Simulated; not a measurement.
**Formation energy and levels of the vacancy V_S in MgS (F-43m)**

Aim: at which Fermi levels does V_S in MgS (F-43m) change its charge? The model is a cell of 54 host atoms with 1 S taken out.

Main program and level: unnamed code; place-levels on r2SCAN runs: charge-transition levels and formation energies with image-charge correction and potential alignment at the atomic sites; PAW set soft_1.

## Step 1: Set-up

The cell holds 53 atoms: 27 Mg and 26 S. Cell: a = 12.014 Å, b = 12.014 Å, c = 12.014 Å, α = 60.0°, β = 60.0°, γ = 60.0°. It derives from MgS (space group F-43m). Nearest the centre at fractional (0.417, 0.417, 0.417): Mg28 at 2.45 Å, Mg32 at 2.45 Å, Mg44 at 2.45 Å, Mg27 at 2.45 Å, S24 at 4.00 Å, S16 at 4.00 Å, S10 at 4.00 Å, S12 at 4.00 Å.

Screening for the image-charge correction: ε∞ = 4.14, ε0 = 6.73, computed on the host (DFPT, PBEsol, on the r2SCAN cell), and a cell off the functional's own equilibrium shifts the ionic part.

The cell's shortest repeat is 12.0 Å.

## Step 2: The runs of each charge state

Levels follow from differences of total energies between charge states, each relaxed by itself.

Random displacements of about 0.05 Å break the site symmetry at the start, so that the relaxation can reach a distorted minimum if there is one. Forces are taken at one point at (¼, ¼, ¼). The cell holds 1 electron more than the neutral one, with a uniform background that keeps it neutral on the whole. The electron count is odd, so at least one spin is unpaired; this run locks the moment at 1 μB.

The sampling was tested on the host first: at the k-points planned (1x1x1 shifted 0.25 0.25 0.25) its energy lies 0.020 eV an atom from the dense-mesh value, under the bound of 0.02 eV set for this test; that bounds the host's error, not the defect's.

One of the inputs; charge, spin and start change from state to state.

Contents of qm1_M1.relax/input.yaml:

```yaml
crystal:
  lattice:
    - [0.0, 8.49516063, 8.49516063]
    - [8.49516063, 0.0, 8.49516063]
    - [8.49516063, 8.49516063, 0.0]
  atoms:
    - { symbol: Mg, position: [0.0, 0.0, 0.0] }
    - { symbol: S, position: [0.08333333, 0.08333333, 0.08333333] }
[... 7 atom lines left out ...]
    - { symbol: S, position: [0.08333333, 0.41666667, 0.41666667] }
[... 1 atom line left out ...]
    - { symbol: S, position: [0.08333333, 0.41666667, 0.75] }
[... 3 atom lines left out ...]
    - { symbol: S, position: [0.08333333, 0.75, 0.41666667] }
    - { symbol: Mg, position: [0.0, 0.66666667, 0.66666667] }
[... 4 atom lines left out ...]
    - { symbol: S, position: [0.41666667, 0.08333333, 0.41666667] }
[... 1 atom line left out ...]
    - { symbol: S, position: [0.41666667, 0.08333333, 0.75] }
[... 1 atom line left out ...]
    - { symbol: S, position: [0.41666667, 0.41666667, 0.08333333] }
    - { symbol: Mg, position: [0.33333333, 0.33333333, 0.33333333] }
    - { symbol: Mg, position: [0.33333333, 0.33333333, 0.66666667] }
    - { symbol: S, position: [0.41666667, 0.41666667, 0.75] }
[... 1 atom line left out ...]
    - { symbol: S, position: [0.41666667, 0.75, 0.08333333] }
    - { symbol: Mg, position: [0.33333333, 0.66666667, 0.33333333] }
    - { symbol: S, position: [0.41666667, 0.75, 0.41666667] }
    - { symbol: Mg, position: [0.33333333, 0.66666667, 0.66666667] }
[... 4 atom lines left out ...]
    - { symbol: S, position: [0.75, 0.08333333, 0.41666667] }
    - { symbol: Mg, position: [0.66666667, 0.0, 0.66666667] }
[... 2 atom lines left out ...]
    - { symbol: S, position: [0.75, 0.41666667, 0.08333333] }
    - { symbol: Mg, position: [0.66666667, 0.33333333, 0.33333333] }
    - { symbol: S, position: [0.75, 0.41666667, 0.41666667] }
    - { symbol: Mg, position: [0.66666667, 0.33333333, 0.66666667] }
[... 6 atom lines left out ...]
    - { symbol: S, position: [0.75, 0.75, 0.75] }
  host:
    repeats: [3, 3, 3]
    atoms:
      - { symbol: Mg, position: [0.0, 0.0, 0.0] }
      - { symbol: S, position: [0.25, 0.25, 0.25] }
total_charge: -1
basis:
  ecutwfc: 500
  xc_grid: 2
hamiltonian:
  xc: r2scan
  pseudopotentials: { kind: paw, paw: { folder: soft_1 } }
kpoints:
  mp_grid: { grid: [1, 1, 1], shift: [0.25, 0.25, 0.25] }
magnetization:
  spin_polarized: true
  initial_magnetization: 1
  spin_locking: { lock_magnetization: hard }
scf:
  occupations: { method: fixed }
  max_iter: 80
output:
  forces: true
  charged_corrections:
    epsilon: 4.14
    static_epsilon: 6.73
    defect_position: [0.416667, 0.416667, 0.416667]
relax:
  f_tol: 0.02
  max_steps: 80
  random_displacement: { amplitude: 0.05, seed: 4059 }
checkpoint:
  write: "../qm1_M1.relax.run"
  compress: false
  write_wavefunctions: true
  write_every: 100000
```

Launch:

```sh
$ dft run input.yaml --threads 4 --pin off --max-ram 15073MiB --backend cpu --events-out ev --progress --plain --runs-dir out
```

The relaxed structure is kept and the sampling changed to a 2×2×2 shifted mesh.

The run of this state that the levels use, under r2SCAN:

Contents of qm1_M1.point/input.yaml:

```yaml
crystal:
  checkpoint: "../qm1_M1.relax.run"
  host: checkpoint
total_charge: -1
basis:
  ecutwfc: 500
  xc_grid: 2
hamiltonian:
  xc: r2scan
  pseudopotentials: { kind: paw, paw: { folder: soft_1 } }
kpoints:
  mp_grid: { grid: [2, 2, 2], shift: [0.5, 0.5, 0.5] }
magnetization:
  spin_polarized: true
  initial_magnetization: 1
  spin_locking: { lock_magnetization: hard }
scf:
  occupations: { method: fermi_dirac, width: 0.01 }
  max_iter: 80
output:
  forces: true
  eigenvalues: true
  charged_corrections:
    epsilon: 4.14
    static_epsilon: 6.73
    defect_position: [0.416667, 0.416667, 0.416667]
  eigenstates: { localisation: true }
  populations: true
  efg: {}
checkpoint:
  read: "../qm1_M1.relax.run"
  write: "../qm1_M1.point.run"
  compress: false
  write_wavefunctions: false
  write_every: 100000
```

Relaxations under r2SCAN at one point at (¼, ¼, ¼); times on 4 threads of Intel Xeon Platinum 8259CL at 2.50GHz (Skylake/Cascade Lake), shared host:

```
charge  moment (μB)  occupations    outcome  steps  largest displacement against the far atoms (Å)     time
    −1            1        fixed  converged     10                                            0.40   12 min
     0            0        fixed  converged      4                                            0.17  1.7 min
    +1            1        fixed  converged      4                                            0.17  4.6 min
    +2            0        fixed  converged      5                                            0.57  2.8 min
```

Single points under r2SCAN at a 2×2×2 shifted mesh; times on 4 threads of Intel Xeon Platinum 8259CL at 2.50GHz (Skylake/Cascade Lake), shared host:

```
charge  moment (μB)  occupations    outcome     time
    −1            1  fermi-dirac  converged  6.3 min
     0            0  fermi-dirac  converged  2.2 min
    +1            1  fermi-dirac  converged  6.5 min
    +2            0  fermi-dirac  converged  2.2 min
```

Distances (Å) from the ideal centre to the nearest atoms after relaxation with r2SCAN:

```
charge  moment (μB)       1.       2.       3.       4.      5.      6.
    −1            1  Mg 2.12  Mg 2.15  Mg 2.15  Mg 2.20  S 3.89  S 3.89
     0            0  Mg 2.27  Mg 2.28  Mg 2.28  Mg 2.29  S 3.96  S 3.96
    +1            1  Mg 2.60  Mg 2.61  Mg 2.62  Mg 2.62  S 3.99  S 3.99
    +2            0  Mg 3.01  Mg 3.02  Mg 3.02  Mg 3.02  S 4.01  S 4.01
```

## Step 3: Levels against the band edges, r2SCAN

A charged cell interacts with its images and the background, and its potential has another zero than the host's. place-levels removes the first by a point-charge model, screened by the static dielectric constant since the ions have relaxed around the charge, and the second by comparing potentials at atoms far from the defect.

The host is a run of the defect-free crystal in the same cutoffs, grids and k-points, so that basis and sampling errors cancel in part in the differences. The host is run in a cell of 2 atoms on a matching mesh. Its band edges are searched through the zone by a band path, so the gap is smaller than, or equal to, that on the mesh. Chemical potentials are energies per atom of S (S12 rings, Pnnm, not the stable S8 form), run with the same functional and cutoff.

Contents of levels.point.yaml:

```yaml
host:
  run: host.point.run
states: [qm1_M1.point.run, q0.point.run, qp1_M1.point.run, qp2.point.run]
geometry_from:
  qm1_M1.point.run: qm1_M1.relax.run
  q0.point.run: q0.relax.run
  qp1_M1.point.run: qp1_M1.relax.run
  qp2.point.run: qp2.relax.run
  host.point.run: host.relax.run
chemical_potentials:
  S:
    energy: -905.804739
    dataset: "<sha256 of the dataset>"
epsilon: 4.14
static_epsilon: 6.73
vertical:
  - { from: qm1_M1.point.run, to: qm1_M1.point_neutral.run }
  - { from: qp1_M1.point.run, to: qp1_M1.point_neutral.run }
  - { from: qp2.point.run, to: qp2.point_neutral.run }
```

Launch:

```sh
$ dft place-levels levels.point.yaml -- --threads 4 --pin off --max-ram 15073MiB
```

Numbers of over 12 decimals in the logs are rounded to 6 here.

Log:

```text
[... repeated set-up lines and file paths are left out, and long positions are rounded to six places ...]
(+2/+1) 1.811 eV above the valence edge, 2.331 eV under the conduction edge
(+1/0) 2.033 eV above the valence edge, 2.110 eV under the conduction edge
(0/-1) 4.149 eV above the valence edge, in the conduction band
formation energy of charge +2: +0.987 eV with the Fermi level at the valence edge
formation energy of charge +1: +2.799 eV with the Fermi level at the valence edge
formation energy of charge 0: +4.832 eV with the Fermi level at the valence edge
formation energy of charge -1: +8.981 eV with the Fermi level at the valence edge
vertical -1 to 0: no energy, since no alignment is typed
  the change from vertical[0].from (qm1_M1.point.run) to vertical[0].to (qm1_M1.point_neutral.run): by its potential at epsilon 4.14 it stands at 0.419 0.415 0.416, with an rms radius of about 2.1 Å (1.2 1.2 1.2 Å across the planes of the cell's vectors); [...]
vertical +1 to 0: no energy, since no alignment is typed
  the change from vertical[1].from (qp1_M1.point.run) to vertical[1].to (qp1_M1.point_neutral.run): by its potential at epsilon 4.14 it stands at 0.415 0.416 0.416, with an rms radius of about 0.8 Å (0.5 0.5 0.5 Å across the planes of the cell's vectors); [...]
vertical +2 to 0: no energy, since no alignment is typed
  the change from vertical[2].from (qp2.point.run) to vertical[2].to (qp2.point_neutral.run): by its potential at epsilon 4.14 it stands at 0.406 0.406 0.407, with an rms radius of about 2.3 Å (1.3 1.3 1.3 Å across the planes of the cell's vectors); [...]
  edges by r2scan, gap 4.143 eV; the host is sampled to repeats of 24.03 Å
  the defect's cells are sampled to repeats of 24.03 Å, like sampling
  charge +2: -75657.5181 eV with its correction of +0.724 eV, at epsilon 6.73, aligned at sites: -0.2152 eV, mean over 19 atomic sites at or beyond 6.01 Å from the defect at [0.4167, 0.4167, 0.4167], with +0.000000 for the charge's moments and without [...]
  charge +1: -75652.8954 eV with its correction of +0.111 eV, at epsilon 6.73, aligned at sites: -0.1778 eV, mean over 19 atomic sites at or beyond 6.01 Å from the defect at [0.4167, 0.4167, 0.4167], with +0.000000 for the charge's moments and without [...]
  charge 0: +0.000 eV for its dipole among its images, +0.000 omitted
  charge -1: -75641.0910 eV with its correction of +0.413 eV, at epsilon 6.73, aligned at sites: -0.1247 eV, mean over 19 atomic sites at or beyond 6.01 Å from the defect at [0.4167, 0.4167, 0.4167], with -0.000000 for the charge's moments and without [...]
  of states[3] (qp2.point.run): it parts from the run that its charge is read beside by 2 carriers, of which the mean alone is read, by its potential at epsilon 4.14, taken for that of held ions (one typed too small widens it): that is narrow, but one of them [...]
  of states[2] (qp1_M1.point.run): its alignment with the host at atomic sites is doubtful: the mean over the far sites moves by -0.1083 eV from their farther parts to their nearer, more than 0.05 eV. [...]
  of states[1] (q0.point.run): its alignment with the host at atomic sites is doubtful: the mean over the far sites moves by -0.0706 eV from their farther parts to their nearer, more than 0.05 eV. [...]
  of states[0] (qm1_M1.point.run): stability_check_not_made
  of vertical[0].from (qm1_M1.point.run): stability_check_not_made
  of vertical[1].from (qp1_M1.point.run): stability_check_not_made
  of vertical[2].from (qp2.point.run): it parts from the run that its charge is read beside by 2 carriers, of which the mean alone is read, by its potential at epsilon 4.14, taken for that of held ions (one typed too small widens it): that is narrow, but one [...]
```

Run time: 0.65 s. Hardware: 4 threads of Intel Xeon Platinum 8259CL at 2.50GHz (Skylake/Cascade Lake), shared host.

Under r2SCAN the gap is 4.14 eV, (+2/+1) 1.81, (+1/0) 2.03, (0/−1) 4.15 (outside the gap) eV.

Levels between the charges placed, in eV above the valence top:

```
        gap (eV)  (+2/+1)  (+1/0)  (0/−1)
r2SCAN      4.14     1.81    2.03    4.15
```

Corrections by state:

```
charge  moment (μB)  image terms and alignment (eV)  band filling (eV)  ε used  over the lowest of its charge, as the program ranks them, band filling apart (eV)
    +2          0.0                           0.724                  -    6.73                                                                              0.000
    +1          1.0                           0.111                  -    6.73                                                                              0.000
     0          0.0                           0.000                  -       -                                                                              0.000
    −1          1.0                           0.413                  -    6.73                                                                              0.000
```

The charged structures listed were also run neutral, and place-levels reads from each pair, by the potential or the spins, how wide the charge is by which they differ; that can be the carrier of either run.

```
charge  rms radius (Å)  spread where it is widest against the cell (Å)  wide from (Å)  reading
    +2             2.3                                            1.30           1.70   narrow
    +1             0.8                                            0.46           1.70   narrow
    −1             2.1                                            1.23           1.70   narrow
```

The neutral runs of these pairs need not share the spin of the lowest neutral state, and very wide values only mean spread over the cell.

From the program's caveats on the states, each cut to its opening words:

- charge +2: it parts from the run that its charge is read beside by 2 carriers, of which the mean alone is read, by its potential at epsilon 4.14, taken for that of held [...]
- charge +2: its alignment with the host at atomic sites is doubtful: the mean over the far sites moves by -0.1803 eV from their farther parts to their nearer, more than [...]
- charge +1 (1 μB): its alignment with the host at atomic sites is doubtful: the mean over the far sites moves by -0.1083 eV from their farther parts to their nearer, more than [...]
- charge +1 (1 μB), −1 (1 μB): flagged: stability check not made
- charge 0: its alignment with the host at atomic sites is doubtful: the mean over the far sites moves by -0.0706 eV from their farther parts to their nearer, more than [...]

The host's formation energy from the elements is -1.647 eV per atom; it sets how far the chemical potentials can move.

Limit set by the element alone; other compounds of these elements are not counted. Chemical potentials from the elements' reference states: Mg 0.00 eV, S -3.29 eV. Formation energy by charge state (Mg-rich; gap 4.14 eV):

```
charge  at valence top (eV)  at conduction bottom (eV)  correction included (eV)
    +2                -2.31                       5.98                      0.72
    +1                -0.50                       3.65                      0.11
     0                 1.54                       1.54                      0.00
    −1                 5.69                       1.54                      0.41
```

```tsv
Fermi level (eV)	lowest formation energy (eV)
0.00	-2.31
0.38	-1.55
0.75	-0.80
1.13	-0.05
1.51	0.70
1.88	1.39
2.26	1.54
2.64	1.54
3.01	1.54
3.39	1.54
3.77	1.54
4.14	1.54
```

Limit set by the element alone; other compounds of these elements are not counted. Chemical potentials from the elements' reference states: S 0.00 eV, Mg -3.29 eV. Formation energies (S-rich), with the Fermi level at the valence top and at the conduction bottom (gap 4.14 eV):

```
charge  at valence top (eV)  at conduction bottom (eV)  correction included (eV)
    +2                 0.99                       9.27                      0.72
    +1                 2.80                       6.94                      0.11
     0                 4.83                       4.83                      0.00
    −1                 8.98                       4.84                      0.41
```

```csv
Fermi level (eV),lowest formation energy (eV)
0.00,0.99
0.38,1.74
0.75,2.49
1.13,3.25
1.51,4.00
1.88,4.68
2.26,4.83
2.64,4.83
3.01,4.83
3.39,4.83
3.77,4.83
4.14,4.83
```

## Step 4: Effect of the sampling

The relaxations' own energies give the levels at their sampling, for comparison.

Contents of levels.relax_mesh.yaml:

```yaml
host:
  run: host.relax.run
states: [qm1_M1.relax.run, q0.relax.run, qp1_M1.relax.run, qp2.relax.run]
chemical_potentials:
  S:
    energy: -905.804739
    dataset: "<sha256 of the dataset>"
```

Launch:

```sh
$ dft place-levels levels.relax_mesh.yaml -- --threads 4 --pin off --max-ram 15073MiB
```

Log:

```text
(+2/+1) 1.686 eV above the valence edge, 2.446 eV under the conduction edge
(+1/0) 1.921 eV above the valence edge, 2.211 eV under the conduction edge
(0/-1) 4.211 eV above the valence edge, in the conduction band
formation energy of charge +2: +0.932 eV with the Fermi level at the valence edge
formation energy of charge +1: +2.618 eV with the Fermi level at the valence edge
formation energy of charge 0: +4.539 eV with the Fermi level at the valence edge
formation energy of charge -1: +8.750 eV with the Fermi level at the valence edge
  edges by r2scan, gap 4.131 eV; the host is sampled to repeats of 12.01 Å
[... the lines on each state left out ...]
```

Elapsed: 0.19 s, on 4 threads.

Levels between neighbouring charges, in eV above the valence top:

```
                        gap (eV)  (+2/+1)  (+1/0)  (0/−1)
one point at (¼, ¼, ¼)      4.13     1.69    1.92    4.21
  a 2×2×2 shifted mesh      4.14     1.81    2.03    4.15
```

Going from one point at (¼, ¼, ¼) to a 2×2×2 shifted mesh moves the levels that carry no band-filling term by up to 0.13 eV and formation energies against the elements by up to 0.29 eV.

[end of part 1 of 2]

[Logs are printed without paths, hosts, clocks, repeated set-up lines and the standing remarks that a program may print on its own settings, such as how far it seeks lower states.]

[Hosts, paths, dates, database ids (printed as entryN), source tags and the programs' standing remarks are cut or masked in the printed files.]

[Where a table of states has a column of steps, it counts the stored structures, which are thinned; the runs took as many ionic steps or more.]

[A defect's name tells the site on which it was built; relaxed atoms can leave that site.]

[For some hosts the program warned that the k-mesh of the response run may be too coarse for force constants and the static dielectric constant; such warnings are not shown here.]
